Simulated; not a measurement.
**V_O in CaO (Fm-3m), charge −1**

One charge state (−1) of a vacancy in CaO (Fm-3m), run in a cell of 64 host atoms with 1 O taken out.

Main program and level: unnamed code; plane-wave PAW DFT, r2SCAN; relaxation and single points of a defect supercell at fixed charge in a uniform background.

### Step 1. The structure

The cell holds 63 atoms: 32 Ca and 31 O. Its edges and angles: a = 9.591 Å, b = 9.591 Å, c = 9.591 Å, α = 90.0°, β = 90.0°, γ = 90.0°. It derives from CaO (space group Fm-3m). Nearest the centre at fractional (0.250, 0.500, 0.500): Ca28 at 2.40 Å, Ca56 at 2.40 Å, Ca25 at 2.40 Å, Ca12 at 2.40 Å, Ca19 at 2.40 Å, Ca27 at 2.40 Å, O30 at 3.39 Å, O61 at 3.39 Å. The cell carries charge −1.

The host's dielectric constants go in as inputs: 3.85 for the electrons alone, 16.67 with the ions, computed on the host (DFPT, PBEsol, on the r2SCAN cell), and a cell off the functional's own equilibrium shifts the ionic part.

The cell's shortest repeat is 9.6 Å.

The total moment is held at 1 μB.

### Step 2. Geometry, r2SCAN

Random displacements of about 0.05 Å break the site symmetry at the start, so that the relaxation can reach a distorted minimum if there is one. Forces are taken at one point at (¼, ¼, ¼). The cell holds 1 electron more than the neutral one, with a uniform background that keeps it neutral on the whole. The electron count is odd, so at least one spin is unpaired; this run locks the moment at 1 μB.

File qm1_M1.relax/input.yaml:

```yaml
crystal:
  lattice:
    - [9.59076955, 0.0, 0.0]
    - [0.0, 9.59076955, 0.0]
    - [0.0, 0.0, 9.59076955]
  atoms:
    - { symbol: Ca, position: [0.0, 0.0, 0.0] }
    - { symbol: Ca, position: [0.0, 0.25, 0.25] }
    - { symbol: Ca, position: [0.25, 0.0, 0.25] }
    - { symbol: Ca, position: [0.25, 0.25, 0.0] }
    - { symbol: O, position: [0.0, 0.0, 0.25] }
    - { symbol: O, position: [0.0, 0.25, 0.0] }
    - { symbol: O, position: [0.25, 0.0, 0.0] }
    - { symbol: O, position: [0.25, 0.25, 0.25] }
    - { symbol: Ca, position: [0.0, 0.0, 0.5] }
    - { symbol: Ca, position: [0.0, 0.25, 0.75] }
    - { symbol: Ca, position: [0.25, 0.0, 0.75] }
    - { symbol: Ca, position: [0.25, 0.25, 0.5] }
    - { symbol: O, position: [0.0, 0.0, 0.75] }
    - { symbol: O, position: [0.0, 0.25, 0.5] }
    - { symbol: O, position: [0.25, 0.0, 0.5] }
    - { symbol: O, position: [0.25, 0.25, 0.75] }
    - { symbol: Ca, position: [0.0, 0.5, 0.0] }
    - { symbol: Ca, position: [0.0, 0.75, 0.25] }
    - { symbol: Ca, position: [0.25, 0.5, 0.25] }
    - { symbol: Ca, position: [0.25, 0.75, 0.0] }
    - { symbol: O, position: [0.0, 0.5, 0.25] }
    - { symbol: O, position: [0.0, 0.75, 0.0] }
    - { symbol: O, position: [0.25, 0.5, 0.0] }
    - { symbol: O, position: [0.25, 0.75, 0.25] }
    - { symbol: Ca, position: [0.0, 0.5, 0.5] }
    - { symbol: Ca, position: [0.0, 0.75, 0.75] }
    - { symbol: Ca, position: [0.25, 0.5, 0.75] }
    - { symbol: Ca, position: [0.25, 0.75, 0.5] }
    - { symbol: O, position: [0.0, 0.5, 0.75] }
    - { symbol: O, position: [0.0, 0.75, 0.5] }
    - { symbol: O, position: [0.25, 0.75, 0.75] }
    - { symbol: Ca, position: [0.5, 0.0, 0.0] }
    - { symbol: Ca, position: [0.5, 0.25, 0.25] }
    - { symbol: Ca, position: [0.75, 0.0, 0.25] }
    - { symbol: Ca, position: [0.75, 0.25, 0.0] }
    - { symbol: O, position: [0.5, 0.0, 0.25] }
    - { symbol: O, position: [0.5, 0.25, 0.0] }
    - { symbol: O, position: [0.75, 0.0, 0.0] }
    - { symbol: O, position: [0.75, 0.25, 0.25] }
    - { symbol: Ca, position: [0.5, 0.0, 0.5] }
    - { symbol: Ca, position: [0.5, 0.25, 0.75] }
    - { symbol: Ca, position: [0.75, 0.0, 0.75] }
    - { symbol: Ca, position: [0.75, 0.25, 0.5] }
    - { symbol: O, position: [0.5, 0.0, 0.75] }
    - { symbol: O, position: [0.5, 0.25, 0.5] }
    - { symbol: O, position: [0.75, 0.0, 0.5] }
    - { symbol: O, position: [0.75, 0.25, 0.75] }
    - { symbol: Ca, position: [0.5, 0.5, 0.0] }
    - { symbol: Ca, position: [0.5, 0.75, 0.25] }
    - { symbol: Ca, position: [0.75, 0.5, 0.25] }
    - { symbol: Ca, position: [0.75, 0.75, 0.0] }
    - { symbol: O, position: [0.5, 0.5, 0.25] }
    - { symbol: O, position: [0.5, 0.75, 0.0] }
    - { symbol: O, position: [0.75, 0.5, 0.0] }
    - { symbol: O, position: [0.75, 0.75, 0.25] }
    - { symbol: Ca, position: [0.5, 0.5, 0.5] }
    - { symbol: Ca, position: [0.5, 0.75, 0.75] }
    - { symbol: Ca, position: [0.75, 0.5, 0.75] }
    - { symbol: Ca, position: [0.75, 0.75, 0.5] }
    - { symbol: O, position: [0.5, 0.5, 0.75] }
    - { symbol: O, position: [0.5, 0.75, 0.5] }
    - { symbol: O, position: [0.75, 0.5, 0.5] }
    - { symbol: O, position: [0.75, 0.75, 0.75] }
  host:
    repeats: [2, 2, 2]
    atoms:
      - { symbol: Ca, position: [0.0, 0.0, 0.0] }
      - { symbol: Ca, position: [0.0, 0.5, 0.5] }
      # ... 6 more atoms of the perfect host
total_charge: -1
basis:
  ecutwfc: 500
  xc_grid: 2
hamiltonian:
  xc: r2scan
  pseudopotentials: { kind: paw, paw: { folder: soft_1 } }
kpoints:
  mp_grid: { grid: [1, 1, 1], shift: [0.25, 0.25, 0.25] }
magnetization:
  spin_polarized: true
  initial_magnetization: 1
  spin_locking: { lock_magnetization: hard }
scf:
  occupations: { method: fixed }
  max_iter: 100
output:
  forces: true
  charged_corrections:
    epsilon: 3.85
    static_epsilon: 16.67
    defect_position: [0.25, 0.5, 0.5]
relax:
  f_tol: 0.02
  max_steps: 80
  random_displacement: { amplitude: 0.05, seed: 3882 }
checkpoint:
  write: "../qm1_M1.relax.run"
  compress: false
  write_wavefunctions: true
  write_every: 100000
```

The run is started by

```bash
$ dft run input.yaml --threads 4 --pin off --max-ram 15073MiB --backend cpu --events-out ev --progress --plain --runs-dir out
```

Numbers of over 12 decimals in the logs are rounded to 6 here.

What it wrote:

```text
[... repeated set-up lines and file paths are left out, and long positions are rounded to six places ...]
Warning: This run holds its total moment fixed (magnetization.spin_locking.lock_magnetization: hard) and mixes its density by anderson or broyden (scf.mixing.algorithm, typed or taken by auto). [...]
Engine: dft, aarch64-unknown-linux-gnu
Pseudopotentials: kind: paw
Pseudopotential: Ca, paw, valence charge 10, recommended cutoff 500 eV (meta_gga), soft_1/Ca.paw
Pseudopotential: O, paw, valence charge 6, recommended cutoff 500 eV (meta_gga), soft_1/O.paw
Functional definition: r2SCAN
  parameter k0 = 0.174
  parameter k1 = 0.065
  parameter a1 = 4.9479
  exchange = r2scan_x(k0 = k0, k1 = k1, a1 = a1)
  correlation = r2scan_c
Crystal: 63 atoms, lattice volume = 882.186 Å³
Basis set: ecut = 500 eV, 22335 PW (Γ), exchange–correlation on 144×144×144 points (8 copies of the dense FFT grid, shifted against one another)
Bands: 317, of which v1, the nominal top of the filled ones, is band 254 counted from 1 (253 counted from 0)
Symmetry: 1 space group operations
k-points: 1
Non-local potential: Ca, projectors of the file, l = 0: 3, l = 1: 2, l = 2: 2
Non-local potential: O, projectors of the file, l = 0: 2, l = 1: 2, l = 2: 1
PAW form: soft (Blöchl's): semilocal exchange-correlation on the pseudo side does not see the compensation charge
PAW frozen core: Ca, regenerated for the run's functional (the file was generated under x = pbe(κ = 0.804, μ = 0.219515), c = pbe(β = 0.066725))
PAW frozen core: O, regenerated for the run's functional (the file was generated under x = pbe(κ = 0.804, μ = 0.219515), c = pbe(β = 0.066725))
PAW one-centre angular grid: Ca, 302 points (default); XC on 160 Gauss nodes
PAW one-centre angular grid: O, 302 points (default); XC on 160 Gauss nodes
Initial density: superposition of atomic densities (chi_scale 0.1, normalization cell, long waves kept (reshape's long-wave potential 0.41 eV rms))
Starting moments: Σ|m| = 1 μB on 63 of 63 sites
Initial wavefunctions: pseudopotential atomic-orbital guess
Functional: x = r2scan, c = r2scan; τ floored in thin density (d = 2e-4 eV/Å³)
SCF iter   1: F=—  HF=-76032.799439 eV  |F-HF|=—  |Δ(HF+E_count)|=         —  Δρ=4.74e-2 (↑4.74e-2 ↓4.66e-2)  dr2=7.64e1  dr2_τ=3.82e-1  dr2_m=2.23e-2  M=1.000 μB ∫|m|=1.022 μB  β_m=1.20  ethr=3.10e-3  ⟨swp⟩=6.0  Hψ=1988  notcnv=0  defer=120
preconditioner: auto → Resta (q_TF=auto, 2.488 Å⁻¹)  ε∞=3.2  [insulator: Δε(μ)=0.144 eV  Ē_g=17.941 eV  n_scr=250 (ndim 8)  ℏωp=26.3 eV  f_vac=0.000  ε∞_Penn≈3.2]
spin=Collinear: Resta preconditioning applied to the charge; magnetization (m = ρ↑ − ρ↓) channel mixes plain (no charge-response kernel on spin).
SCF iter   2: F=—  HF=-76023.586095 eV  |F-HF|=—  |Δ(HF+E_count)|=    9.21e0  Δρ=1.81e-2 (↑1.81e-2 ↓1.81e-2)  dr2=1.38e1  dr2_τ=2.94e-1  dr2_m=2.74e-3  M=1.000 μB ∫|m|=1.090 μB  β_m=1.20  ethr=3.10e-3  ⟨swp⟩=4.0  Hψ=1423  notcnv=0  defer=122  κ⁻¹=1.0e0(r=1)
SCF iter   3: F=—  HF=-76023.168090 eV  |F-HF|=—  |Δ(HF+E_count)|=   4.18e-1  Δρ=1.15e-2 (↑1.15e-2 ↓1.15e-2)  dr2=5.55e0  dr2_τ=5.63e-2  dr2_m=1.00e-3  M=1.000 μB ∫|m|=1.143 μB  β_m=1.20  ethr=2.73e-3  ⟨swp⟩=3.0  Hψ=1103  notcnv=0  defer=120  κ⁻¹=3.3e-2(r=2)
SCF iter   4: F=—  HF=-76024.653836 eV  |F-HF|=—  |Δ(HF+E_count)|=    1.49e0  Δρ=4.93e-3 (↑4.93e-3 ↓4.88e-3)  dr2=8.21e-1  dr2_τ=1.10e-2  dr2_m=4.99e-4  M=1.000 μB ∫|m|=1.155 μB  β_m=1.20  ethr=1.10e-3  ⟨swp⟩=4.0  Hψ=1357  notcnv=0  defer=122  κ⁻¹=6.6e-3(r=3)
SCF iter   5: F=—  HF=-76024.879794 eV  |F-HF|=—  |Δ(HF+E_count)|=   2.26e-1  Δρ=2.81e-3 (↑2.76e-3 ↓2.81e-3)  dr2=1.96e-1  dr2_τ=3.99e-3  dr2_m=1.57e-4  M=1.000 μB ∫|m|=1.131 μB  β_m=1.20  ethr=1.62e-4  ⟨swp⟩=3.0  Hψ=1110  notcnv=0  defer=122  κ⁻¹=9.9e-4(r=4)
SCF iter   6: F=—  HF=-76024.937935 eV  |F-HF|=—  |Δ(HF+E_count)|=   5.81e-2  Δρ=7.67e-4 (↑7.48e-4 ↓7.67e-4)  dr2=1.35e-2  dr2_τ=2.74e-4  dr2_m=1.61e-4  M=1.000 μB ∫|m|=1.126 μB  β_m=1.20  ethr=3.86e-5  ⟨swp⟩=3.0  Hψ=814  notcnv=0  defer=123  κ⁻¹=8.9e-5(r=5)
SCF iter   7: F=—  HF=-76024.942533 eV  |F-HF|=—  |Δ(HF+E_count)|=   4.60e-3  Δρ=3.51e-4 (↑3.51e-4 ↓3.25e-4)  dr2=2.90e-3  dr2_τ=8.06e-5  dr2_m=3.80e-5  M=1.000 μB ∫|m|=1.133 μB  β_m=1.20  ethr=2.67e-6  ⟨swp⟩=2.0  Hψ=711  notcnv=0  defer=123  κ⁻¹=4.6e-5(r=6)
SCF iter   8: F=—  HF=-76024.946308 eV  |F-HF|=—  |Δ(HF+E_count)|=   3.78e-3  Δρ=1.59e-4 (↑1.57e-4 ↓1.59e-4)  dr2=4.01e-4  dr2_τ=2.02e-5  dr2_m=8.12e-6  M=1.000 μB ∫|m|=1.132 μB  β_m=1.20  ethr=5.72e-7  ⟨swp⟩=2.0  Hψ=1082  notcnv=0  defer=123  κ⁻¹=8.7e-6(r=7)
SCF iter   9: F=—  HF=-76024.946746 eV  |F-HF|=—  |Δ(HF+E_count)|=   4.38e-4  Δρ=9.71e-5 (↑9.71e-5 ↓9.64e-5)  dr2=1.36e-4  dr2_τ=7.08e-6  dr2_m=3.83e-7  M=1.000 μB ∫|m|=1.130 μB  β_m=1.20  ethr=7.91e-8  ⟨swp⟩=2.5  Hψ=708  notcnv=0  defer=123  κ⁻¹=7.2e-7(r=8)
SCF iter  10: F=—  HF=-76024.946887 eV  |F-HF|=—  |Δ(HF+E_count)|=   1.40e-4  Δρ=2.98e-5 (↑2.89e-5 ↓2.98e-5)  dr2=1.60e-5  dr2_τ=4.86e-7  dr2_m=2.65e-7  M=1.000 μB ∫|m|=1.127 μB  β_m=1.20  ethr=2.68e-8  ⟨swp⟩=3.0  Hψ=1028  notcnv=0  defer=123  κ⁻¹=1.2e-6(r=8)
SCF iter  11: F=-76024.946897 eV  HF=-76024.946896 eV  |F-HF|=1.38e-6  |Δ(HF+E_count)|=   9.23e-6  Δρ=7.92e-6 (↑6.93e-6 ↓7.92e-6)  dr2=1.87e-6  dr2_τ=2.35e-8  dr2_m=4.44e-8  M=1.000 μB ∫|m|=1.127 μB  ethr=1.97e-9  ⟨swp⟩=4.0  Hψ=1578  notcnv=0
SCF 1 converged in 11 iterations: F = -76024.946897 eV  dr2 = 1.87e-6
  greatest PAW one-centre occupation: 0.995 electrons in one spin orbital (limit 2), on the Ca atom at site 18 (counted from 0), in its partial waves of l = 0
relax step   1: F+E_penalty+E_count = -76024.94689720 eV  Δ(F+E_penalty+E_count) = +0.000e0 eV  max|allowed force component| = 8.205e-1 eV/Å  Δτ_max = 0.0000 Å  (11 SCF iters, dr2 threshold 1.00e-5 eV, accepted)
[... the SCF cycles and remarks between the steps are left out from here to the last step ...]
relax step   2: F+E_penalty+E_count = -76024.81685130 eV  Δ(F+E_penalty+E_count) = +1.300e-1 eV  max|allowed force component| = 1.250e0 eV/Å  Δτ_max = 0.1948 Å  (9 SCF iters, dr2 threshold 4.21e-5 eV, rejected (line search))
relax step   3: F+E_penalty+E_count = -76025.74642321 eV  Δ(F+E_penalty+E_count) = -7.995e-1 eV  max|allowed force component| = 5.687e-2 eV/Å  Δτ_max = 0.0907 Å  (12 SCF iters, accepted)
SCF iter   1: F=—  HF=-76025.742493 eV  |F-HF|=—  |Δ(HF+E_count)|=         —  Δρ=2.88e-4 (↑2.88e-4 ↓2.78e-4)  dr2=2.02e-3  dr2_τ=8.04e-3  dr2_m=2.79e-6  M=1.000 μB ∫|m|=1.126 μB  β_m=1.20  ethr=7.66e-6  ⟨swp⟩=5.0  Hψ=1259  notcnv=0  defer=123
SCF iter   2: F=—  HF=-76025.746969 eV  |F-HF|=—  |Δ(HF+E_count)|=   4.48e-3  Δρ=1.77e-4 (↑1.76e-4 ↓1.77e-4)  dr2=8.56e-4  dr2_τ=1.87e-5  dr2_m=9.43e-8  M=1.000 μB ∫|m|=1.126 μB  β_m=1.20  ethr=3.99e-7  ⟨swp⟩=2.0  Hψ=1189  notcnv=0  defer=123  κ⁻¹=1.0e0(r=1)
SCF iter   3: F=—  HF=-76025.746809 eV  |F-HF|=—  |Δ(HF+E_count)|=   1.60e-4  Δρ=9.28e-5 (↑9.28e-5 ↓9.21e-5)  dr2=2.10e-4  dr2_τ=5.33e-6  dr2_m=3.89e-8  M=1.000 μB ∫|m|=1.126 μB  β_m=1.20  ethr=1.69e-7  ⟨swp⟩=2.0  Hψ=839  notcnv=0  defer=122  κ⁻¹=2.8e-2(r=2)
SCF iter   4: F=—  HF=-76025.746851 eV  |F-HF|=—  |Δ(HF+E_count)|=   4.15e-5  Δρ=3.21e-5 (↑3.21e-5 ↓3.17e-5)  dr2=2.46e-5  dr2_τ=6.19e-7  dr2_m=8.56e-9  M=1.000 μB ∫|m|=1.126 μB  β_m=1.20  ethr=4.15e-8  ⟨swp⟩=2.0  Hψ=905  notcnv=0  defer=116  κ⁻¹=6.1e-4(r=3)
SCF iter   5: F=—  HF=-76025.748269 eV  |F-HF|=—  |Δ(HF+E_count)|=   1.42e-3  Δρ=1.18e-5 (↑1.12e-5 ↓1.18e-5)  dr2=4.26e-6  dr2_τ=8.31e-8  dr2_m=9.67e-9  M=1.000 μB ∫|m|=1.126 μB  β_m=1.20  ethr=4.84e-9  ⟨swp⟩=2.0  Hψ=699  notcnv=0  defer=116  κ⁻¹=1.7e-4(r=4)
SCF iter   6: F=—  HF=-76025.748269 eV  |F-HF|=—  |Δ(HF+E_count)|=   7.59e-7  Δρ=4.47e-6 (↑4.33e-6 ↓4.47e-6)  dr2=4.54e-7  dr2_τ=1.25e-8  dr2_m=3.19e-9  M=1.000 μB ∫|m|=1.126 μB  β_m=1.20  ethr=8.40e-10  ⟨swp⟩=2.0  Hψ=954  notcnv=0  defer=116  κ⁻¹=2.7e-5(r=5)
SCF iter   7: F=—  HF=-76025.748270 eV  |F-HF|=—  |Δ(HF+E_count)|=   1.77e-7  Δρ=2.81e-6 (↑2.81e-6 ↓2.74e-6)  dr2=1.26e-7  dr2_τ=4.64e-9  dr2_m=7.83e-10  M=1.000 μB ∫|m|=1.126 μB  β_m=1.20  ethr=1.97e-11  ⟨swp⟩=4.0  Hψ=1659  notcnv=0  κ⁻¹=7.1e-6(r=6)
SCF iter   8: F=-76025.748270 eV  HF=-76025.748270 eV  |F-HF|=1.08e-8  |Δ(HF+E_count)|=   6.85e-8  Δρ=1.05e-6 (↑1.04e-6 ↓1.05e-6)  dr2=1.50e-8  dr2_τ=6.01e-10  dr2_m=2.64e-10  M=1.000 μB ∫|m|=1.126 μB  ethr=1.97e-11  ⟨swp⟩=3.0  Hψ=1532  notcnv=0
SCF 4 converged in 8 iterations: F = -76025.748270 eV  dr2 = 1.50e-8
relax step   4: F+E_penalty+E_count = -76025.74826962 eV  Δ(F+E_penalty+E_count) = -1.846e-3 eV  max|allowed force component| = 1.460e-2 eV/Å  Δτ_max = 0.0074 Å  (8 SCF iters, accepted)
NSCF: frozen V_eff on 1 k-points
the search or the solves at the SCF's close seem to have found levels that the self-consistency loop had missed (the run counts 2). By its estimate they hold under 1e-12 electrons; where the run keeps them, the occupations were computed again with them
iter 1 solved again at ethr=2.96e-12 eV; its pass at ethr=3.10e-3 eV (dr2=1.50e-8 eV) is discarded
SCF iter   1: F=—  HF=-76025.748270 eV  |F-HF|=—  |Δ(HF+E_count)|=         —  Δρ=1.05e-6 (↑1.04e-6 ↓1.05e-6)  dr2=1.49e-8  dr2_τ=6.02e-10  dr2_m=2.64e-10  M=1.000 μB ∫|m|=1.126 μB  β_m=1.20  ethr=2.96e-12  ⟨swp⟩=3.0  Hψ=2284  notcnv=0
SCF iter   2: F=-76025.748270 eV  HF=-76025.748270 eV  |F-HF|=6.64e-9  |Δ(HF+E_count)|=   5.70e-9  Δρ=7.57e-7 (↑7.54e-7 ↓7.57e-7)  dr2=8.34e-9  dr2_τ=3.48e-10  dr2_m=1.30e-11  M=1.000 μB ∫|m|=1.126 μB  ethr=2.95e-12  ⟨swp⟩=3.0  Hψ=1133  notcnv=0
SCF 5 converged in 2 iterations: F = -76025.748270 eV  dr2 = 8.34e-9
NSCF: frozen V_eff on 1 k-points
the band table was solved once a step of the walk had ended and its energy, with any forces and stress, was formed, with the checks that follow a solve (1875 applications of the Hamiltonian). They found nothing against the state; [...]
SCF converged after 2 iterations
Stability not checked: this state was not tested for a lower state beside it, because the mixer in use, unlike msr1, does not test its closes by its own steps (another_mixer; see scf.mixing.algorithm and scf.lower_state_search)
Magnetization: 1.0000 μB (254.0000 up, 253.0000 down)
Absolute magnetization: 1.1289 μB (∫|ρ↑−ρ↓|, with the PAW one-centre terms)
Spin contamination: 0.0016 ħ² per cell (⟨S²⟩ above its minimum at these occupations)
Per-site moments (μB) at R_I (Å): [(0.010352, 0.988409), (0.012450, 0.987954), (0.011951, 0.982910), [... 60 left out ...]
Free energy (F): -76025.748270 eV
Harris-Foulkes:  -76025.748270 eV  (|F-HF|=6.64e-9)
Internal energy: -76025.748270 eV  (E = F + TS)
E sigma→0 (E₀):  -76025.748270 eV
Fermi energy:    11.939549 (↑ 11.939549, ↓ 10.603166) eV
--- Per-component energies (eV) ---
  E_band       = -3646.867555
  E_kinetic    = 13505.955803
  E_local      = -28676.613861  (includes V_loc(G=0)·N_el)
  E_nonlocal   = 4473.345144
  E_hartree    = 9574.097298
  E_xc         = -6341.707377
  E_vxc        = -9028.542075  (∫ρ·V_xc dr)
  E_paw        = -32983.230690  (= ΣΔE_a)
  E_vpaw       = -3622.795598  (= ΣTr[D̂ρ^β])
  E_aug_tail   = 0.008283  (compensation charges beyond the density's cutoff)
  E_vtau       = 553.579995  (kinetic-family band-sum trace: ∫τ·v_τ [+ j·A + Jᵃ·Aᵃ] dr)
  E_ewald      = -35569.551400
  E_core_change = -8.051472  (= ΣΔE_core)
  E_smearing   = -0.000000  (= −TS)
  E_closure    = -0.000000  (closes the sum)
  E_deformation_potential = -19.207429  (in the stress; not in F)
  Σ components = -76025.748270   (vs F -76025.748270, Δ=0.00e0)
--- Forces (eV/Å), atoms counted from 1 ---
  atom   1  Ca     0.00012269     0.00154987     0.00124382
  atom   2  Ca     0.00297385     0.00707678     0.00645546
  [... 9 atoms left out ...]
  atom  12  Ca    -0.00092082    -0.00244098     0.00065487
  [... 6 atoms left out ...]
  atom  19  Ca    -0.00351333     0.00981702    -0.00278851
  [... 4 atoms left out ...]
  atom  24  O     -0.01142024     0.00500163    -0.00487535
  atom  25  Ca    -0.00341543    -0.00607984     0.00139603
  [... 1 atom left out ...]
  atom  27  Ca    -0.00540197     0.00267973     0.00341238
  atom  28  Ca     0.01638572     0.00276597    -0.00418295
  atom  29  O     -0.00196310    -0.00786478    -0.00699359
  atom  30  O      0.01240542    -0.00903882    -0.01211827
  atom  31  O      0.01115097    -0.00425168    -0.00620349
  [... 24 atoms left out ...]
  atom  56  Ca    -0.00046216     0.01046297     0.00597680
  [... 7 atoms left out ...]
  max |Σ_I F_I| component: 1.71e-1 eV/Å
--- Charged-cell corrections in eV (Makov–Payne, q = -1.000 e, ε = 16.670) ---
  F (periodic)     = -76025.748270  (uncorrected; the corrections below are reported, never added to it)
  E_corr1          = +0.127773  (monopole, q²α_M/2εL)
  F Makov-Payne    = -76025.620497  (F + E_corr1; no measured alignment; for a localised charge, not one spread in a band: unchecked)
  no potential alignment in this run, which stands beside a crystal: run the host's input off dft write-host-input, and read the two finished runs by dft place-levels (neither reads a slab, a wire or a sheet, whose cell leaves a vacuum)
--- Band table (eV) ---
  k-point 0 ↑: bands = ["-31.6653", "-31.6308", "-31.6298", "-31.6295", [... 309 left out ...] "15.5056", "15.5338", "15.5341", "15.5438"]
  k-point 0 ↓: bands = ["-31.6491", "-31.6141", "-31.6136", "-31.6133", [... 309 left out ...] "15.5367", "15.5605", "15.5715", "15.5717"]
--- Relaxed structure (4 steps of the walk, 3 accepted, 0 SCFs on fresh bases) ---
  F+E_penalty+E_count = -76025.74826962 eV   max|allowed force component| = 1.460e-2 eV/Å
  atoms:
    - { symbol: Ca, position: [-0.000474, -0.000445, -3.038138366493968e-5] }
    - { symbol: Ca, position: [0.000224, 0.250011, 0.250464] }
    [... 9 atoms left out ...]
    - { symbol: Ca, position: [0.249628, 0.244074, 0.499898] }
    [... 6 atoms left out ...]
    - { symbol: Ca, position: [0.249707, 0.499339, 0.244643] }
    [... 4 atoms left out ...]
    - { symbol: O, position: [0.249853, 0.750320, 0.249225] }
    - { symbol: Ca, position: [-0.005708, 0.499560, 0.499909] }
    [... 1 atom left out ...]
    - { symbol: Ca, position: [0.249903, 0.499657, 0.755401] }
    - { symbol: Ca, position: [0.249628, 0.754882, 0.500176] }
    - { symbol: O, position: [-0.001114, 0.499723, 0.751008] }
    - { symbol: O, position: [-0.001412, 0.750602, 0.500207] }
    - { symbol: O, position: [0.249151, 0.751001, 0.751500] }
    [... 24 atoms left out ...]
    - { symbol: Ca, position: [0.505120, 0.499562, 0.500030] }
    [... 7 atoms left out ...]
```

The job ended after 3.8 min (4 threads of Arm Neoverse V2, shared host; peak memory 4 GiB).

Relaxation path:

```csv
step,energy less that of the first step (eV),largest force component (eV/Å)
1,0.0000,0.8205
2,0.1300,1.2495
3,-0.7995,0.0569
4,-0.8014,0.0146
```

Relaxation step 2 was tried and not accepted.

The atoms that moved most (Å, from the sites as typed, ahead of the random displacement, the mean shift of all atoms taken out):

```csv
atom,dx,dy,dz,length
Ca12,-0.001,-0.052,-0.001,0.052
Ca56,0.052,0.000,0.000,0.052
Ca25,-0.052,0.000,-0.001,0.052
Ca27,0.002,0.001,0.052,0.052
Ca19,0.000,-0.002,-0.052,0.052
Ca28,-0.001,0.051,0.002,0.051
O31,-0.005,0.014,0.014,0.021
O60,0.015,-0.004,0.014,0.021
```

The largest force component ends at 0.0146 eV/Å, within the tolerance of 0.02 eV/Å. The energy fell by 0.80 eV, counted from the randomly displaced start.

Neighbours of the ideal centre at the end:

```csv
atom,distance (Å)
Ca28,2.445
Ca56,2.447
Ca19,2.449
Ca27,2.449
Ca25,2.452
Ca12,2.455
O24,3.398
O61,3.403
O52,3.403
O30,3.405
O29,3.405
O45,3.407
O16,3.408
O31,3.408
O60,3.409
O21,3.411
```

(Part 1 of 2 ends here.)

[Logs are printed without paths, hosts, clocks, repeated set-up lines and the standing remarks that a program may print on its own settings, such as how far it seeks lower states.]

[Hosts, paths, dates, database ids (printed as entryN), source tags and the programs' standing remarks are cut or masked in the printed files.]

[A defect's name tells the site on which it was built; relaxed atoms can leave that site.]

[For some hosts the program warned that the k-mesh of the response run may be too coarse for force constants and the static dielectric constant; such warnings are not shown here.]
